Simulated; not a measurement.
# C (Fd-3m): Ti_C, q = −1, part 2 of 2

One charge state (−1) of a substitutional impurity in C (Fd-3m), run in a cell of 128 host atoms with 1 C taken out and 1 Ti put in.

Plane-wave PAW DFT, PBEsol; relaxation and single points of a defect supercell at fixed charge in a uniform background.

So far: Starting point; Relaxation, PBEsol.

## (3) Single point

Level of this step: plane-wave PAW DFT, PBEsol; single point of a charged defect supercell on the structure relaxed with PBEsol; PAW set soft_1.

The relaxed structure is kept and the sampling changed to a 2×2×2 shifted mesh. This run also reports how far each state near the gap is spread, and the spin density at the nuclei.

The sampling is now a 2×2×2 shifted mesh.

The input, qm1_M1.point/input.yaml:

```yaml
crystal:
  checkpoint: "../qm1_M1.relax.run"
  host: checkpoint
total_charge: -1
basis:
  ecutwfc: 420
  xc_grid: 2
hamiltonian:
  xc: pbesol
  pseudopotentials: { kind: paw, paw: { folder: soft_1 }, xc_functional: pbe }
kpoints:
  mp_grid: { grid: [2, 2, 2], shift: [0.5, 0.5, 0.5] }
magnetization:
  spin_polarized: true
  initial_magnetization: 1
  spin_locking: { lock_magnetization: hard }
scf:
  occupations: { method: fermi_dirac, width: 0.01 }
  max_iter: 100
output:
  forces: true
  eigenvalues: true
  charged_corrections:
    epsilon: 5.87
    static_epsilon: 5.87
    defect_position: [0.5, 0.5, 0.5]
  eigenstates: { localisation: true }
  populations: true
  efg: {}
checkpoint:
  read: "../qm1_M1.relax.run"
  write: "../qm1_M1.point.run"
  compress: false
  write_wavefunctions: false
  write_every: 100000
```

Started as:

```sh
$ dft run input.yaml --threads 4 --pin off --max-ram 7536MiB --backend cpu --events-out ev --progress --plain --runs-dir out
```

Numbers of over 12 decimals in the logs are rounded to 6 here.

The program printed:

```text
[...]
crystal.checkpoint: the structure is that of <dir>, a `relax` run, at its step 13: its result, under pbesol at a charge of -1 e; 128 atoms read, 0 with a starting moment; crystal.structure_sha256 for this input is
[...]
Crystal: 128 atoms, lattice volume = 718.100 Å³
Basis set: ecut = 420 eV, 14163 PW (Γ), exchange–correlation on 144×144×144 points (8 copies of the dense FFT grid, shifted against one another)
Bands: 389, of which v1, the nominal top of the filled ones, is band 261 counted from 1 (260 counted from 0)
Symmetry: 1 space group operations
[...]
k-points: 4 of 8 (time reversal used)
[...]
Starting moments: Σ|m| = 1 μB on 128 of 128 sites; this step starts from the density that it was given
[...]
iter 1 solved again at ethr=1.63e-5 eV; its pass at ethr=3.10e-3 eV (dr2=8.47e-2 eV) is discarded
[...]
SCF iter  10: F=-33774.570908 eV  HF=-33774.570908 eV  |F-HF|=2.91e-11  |Δ(HF+E_count)|=  2.55e-10  Δρ=2.12e-7 (↑2.12e-7 ↓4.95e-8)  dr2=1.77e-10  dr2_m=7.25e-11  M=1.000 μB ∫|m|=1.090 μB  ethr=1.00e-12  ⟨swp⟩=3.0  Hψ=6287  notcnv=0
SCF 1 converged in 10 iterations: F = -33774.570908 eV  dr2 = 1.77e-10
[...]
SCF converged after 10 iterations
Stability checked in part: among states of this total moment the steps that led to this state did not find it unstable. No probe was made; neither looks for a lower state of another moment (fixed_total_moment; see scf.lower_state_search)
Magnetization: 1.0000 μB (261.0000 up, 260.0000 down)
Absolute magnetization: 1.0911 μB (∫|ρ↑−ρ↓|, with the PAW one-centre terms)
[...]
Per-site moments (μB) at R_I (Å): [(4.7444340865272994e-5, 0.634485), (6.830589802206497e-5, 0.634011), (0.000311943, 0.633962), [... 125 left out ...]
Free energy (F): -33774.570908 eV
[...]
Internal energy: -33774.567921 eV  (E = F + TS)
E sigma→0 (E₀):  -33774.569414 eV
Entropy (-TS):   -0.002987 eV (-0.023 meV/atom)
Fermi energy:    17.321624 (↑ 17.321624, ↓ 16.164269) eV
[...]
--- Forces (eV/Å), atoms counted from 1 ---
  atom   1  C      0.03184075     0.03277485     0.03231800
  atom   2  C     -0.03318742    -0.02235670    -0.03352279
  [... 51 atoms left out ...]
  atom  54  C     -0.21905102    -0.06069138     0.04368626
  atom  55  C      0.26410512    -0.09543476    -0.15826493
  [... 21 atoms left out ...]
  atom  77  C     -0.08041130     0.19998169    -0.08085088
  atom  78  C     -0.08618497    -0.36228128    -0.09027343
  [... 5 atoms left out ...]
  atom  84  C      0.03769542    -0.06978787    -0.21351915
  atom  85  Ti     0.27001820     0.37048250     0.26035417
  atom  86  C     -0.12523167    -0.16427632    -0.12824525
  atom  87  C      0.04529636    -0.02352366    -0.05896990
  [... 5 atoms left out ...]
  atom  93  C      0.17585078     0.00709779     0.17479719
  [... 21 atoms left out ...]
  atom 115  C     -0.15937798    -0.09471208     0.26440776
  [... 13 atoms left out ...]
  max |Σ_I F_I| component: 1.32e-6 eV/Å
--- PAW observables at the nuclei: V_zz in 10²¹ V/m², potentials from the cell's mean, atoms counted from 1 ---
  [... 106 lines on atoms farther from the defect left out ...]
  atom  54  C  V_zz =    -5.825680   η = 0.0102   by run symmetry: allowed
            electrostatic potential = -422.034484 V   contact ρ = 859.637957 e/Å³   contact ρ_s (e/Å³): all electrons -0.053408, valence -0.067146
  atom  55  C  V_zz =    -0.673034   η = 0.0529   by run symmetry: allowed
[...]
atom  77  C  V_zz =    -0.624337   η = 0.1161   by run symmetry: allowed
[...]
atom  78  C  V_zz =    -5.760555   η = 0.0473   by run symmetry: allowed
[...]
atom  84  C  V_zz =    -5.824930   η = 0.0104   by run symmetry: allowed
[...]
atom  85  Ti V_zz =    -1.410084   η = 0.7854   by run symmetry: allowed
[...]
atom  86  C  V_zz =    -5.583319   η = 0.0234   by run symmetry: allowed
[...]
atom  87  C  V_zz =    -0.738239   η = 0.2078   by run symmetry: allowed
[...]
atom  93  C  V_zz =    -0.653416   η = 0.1119   by run symmetry: allowed
[...]
atom 115  C  V_zz =    -0.672650   η = 0.0532   by run symmetry: allowed
[...]
--- Charged-cell corrections in eV (Makov–Payne, q = -1.000 e, ε = 5.870) ---
[...]
E_corr1          = +0.395605  (monopole, q²α_M/2εL)
[...]
--- Band table (eV; the first three rows and the last of 8) ---
[...]
[... further k-points left out ...]
--- Löwdin populations: 128 sites ---
  site symbol       q [e]    m [muB]
     0      C      3.9923     0.0001
     1      C      3.9928     0.0002
  [... 51 atoms left out ...]
    53      C      4.2379    -0.0133
    54      C      3.9906     0.0074
  [... 21 atoms left out ...]
    76      C      3.9927     0.0080
    77      C      4.2407    -0.0123
  [... 5 atoms left out ...]
    83      C      4.2379    -0.0132
    84     Ti     11.2492     0.7687
    85      C      4.2471    -0.0134
    86      C      3.9912     0.0125
  [... 5 atoms left out ...]
    92      C      3.9905     0.0083
  [... 21 atoms left out ...]
   114      C      3.9906     0.0074
  [... 13 atoms left out ...]
  spilling = 0.003330 (of n_electrons = 521.000000)
```

The job ended after 4.2 min (4 threads of Arm Neoverse V2, shared host; peak memory 5.6 GiB).

In the SCF lines HF is the Harris–Foulkes energy and dr2 the Hartree energy of the density residual, in eV; the loop may stop once dr2 is under the threshold and the program's other checks hold. Hψ counts applications of the Hamiltonian.

Under PBEsol at a 2×2×2 shifted mesh the largest force component on this structure is 0.37 eV/Å, so it isn't at rest in these settings.

States next to the filling edge at the first k-point, on the run's own zero (eigenstates.tsv). The participation number counts the atoms that a state is spread over, of 128; bands count from 0.

```tsv
spin	band	energy (eV)	occupation	participation	largest share on	share
down	254	13.286	1.00	113.0	C84	0.02
down	255	13.291	1.00	111.8	C78	0.03
down	256	13.589	1.00	13.0	C78	0.14
down	257	14.260	1.00	6.8	C86	0.32
down	258	14.443	1.00	9.3	Ti85	0.21
down	259	14.445	1.00	8.4	C54	0.22
down	260	17.774	0.00	5.7	Ti85	0.41
down	261	17.861	0.00	8.2	Ti85	0.34
down	262	18.229	0.00	109.5	Ti85	0.03
down	263	18.246	0.00	113.7	Ti85	0.02
down	264	18.272	0.00	112.2	C44	0.02
up	256	13.505	1.00	13.1	C78	0.13
up	257	14.170	1.00	7.1	C86	0.30
up	258	14.349	1.00	8.6	Ti85	0.23
up	259	14.354	1.00	9.7	Ti85	0.22
up	260	17.228	1.00	3.2	Ti85	0.55
up	261	17.290	0.96	3.2	Ti85	0.55
up	262	18.201	0.00	105.6	Ti85	0.03
up	263	18.213	0.00	106.7	Ti85	0.03
up	264	18.257	0.00	108.5	Ti85	0.03
up	265	18.297	0.00	105.5	Ti85	0.04
up	266	18.304	0.00	104.3	Ti85	0.04
```

Löwdin populations of the atoms near the centre, and their excess over far atoms of the same element, which can also hold differences between inequivalent host sites (the log counts sites from 0):

```tsv
atom	distance from the centre (Å)	electrons	excess
Ti85	0.05	11.249	-
C86	1.81	4.247	0.254
C78	1.84	4.241	0.248
C54	1.85	4.238	0.245
C84	1.85	4.238	0.245
C93	2.54	3.990	-0.002
C77	2.54	3.993	0.000
C55	2.55	3.991	-0.002
```

The largest moments in the atoms' spheres: Ti85 0.41, C86 -0.01, C83 0.01, C53 0.01, C54 -0.01, C84 -0.01 μB.

Contact couplings A = (2/3) μ0 ge μB gN μN ρs / (2S h), for each element's most abundant magnetic isotope:

```tsv
atom	isotope	distance from the centre (Å)	contact spin density (e/Å³)	A (MHz)
C83	13C	2.57	0.211	35.2
C53	13C	2.57	0.211	35.2
C117	13C	2.56	0.210	35.0
C87	13C	2.55	0.210	35.0
C91	13C	2.56	0.209	34.8
C61	13C	2.56	0.209	34.7
C79	13C	2.56	0.204	34.1
C109	13C	2.56	0.204	34.0
C93	13C	2.54	0.141	23.5
C77	13C	2.54	0.138	23.0
```

From the caveats of place-levels on the PBEsol run of this state at a 2×2×2 shifted mesh, each cut to its opening words:

- charge −1 (1 μB): its alignment with the host at atomic sites is doubtful: the mean over the far sites moves by +0.0578 eV from their farther parts to their nearer, more than [...]

## (4) Results

| Item | Value |
| --- | --- |
| charge | −1 |
| total moment | 1.00 μB, locked in the input |
| energy gained in the first finished relaxation of this state as set up | 17.33 eV, from the randomly displaced start |
| largest displacement from the ideal sites | 0.31 Å |
| neighbours of Ti85 | C 1.83, C 1.83, C 1.84, C 1.86, C 2.52, C 2.53, C 2.53, C 2.55, C 2.55, C 2.55, C 2.55, C 2.57, C 2.57, C 2.58 Å |
| correction by place-levels, image charge and alignment (PBEsol) | 0.13 eV |
| move of Ti85 off its site | 0.04 Å |
| states at the filling edge | filled in part |

What this shows: At charge −1 the cell relaxes by 17.33 eV from its start (a figure that depends in part on that start) in its first finished relaxation; after the last one (PBEsol) atoms stand up to 0.31 Å from the ideal sites. place-levels (PBEsol) holds charge −1 at 1 μB, and puts (0/−1) at 3.66 eV above the valence top, with a gap of 4.02 eV. The energy fell by 17.331 eV from the randomly displaced start; against the sites as typed, C54 ends farthest off, by 0.31 Å, once the mean shift is taken out. Against a neutral run at the same places, place-levels reads the difference in charge as narrow (1.03 Å where it is widest against the cell, wide from 1.42 Å); the carrier so read can be that of either run. Under PBEsol at a 2×2×2 shifted mesh, some levels at the filling edge are filled in part, under a smearing of 0.01 eV. Limits: PBEsol makes the gap too small and tends to spread out bound carriers; force components of up to 0.37 eV/Å remain in a run at the final settings.

[Logs are printed without paths, hosts, clocks, repeated set-up lines and the standing remarks that a program may print on its own settings, such as how far it seeks lower states.]

[Hosts, paths, dates, database ids (printed as entryN), source tags and the programs' standing remarks are cut or masked in the printed files.]

[A defect's name tells the site on which it was built; relaxed atoms can leave that site.]

[For some hosts the program warned that the k-mesh of the response run may be too coarse for force constants and the static dielectric constant; such warnings are not shown here.]
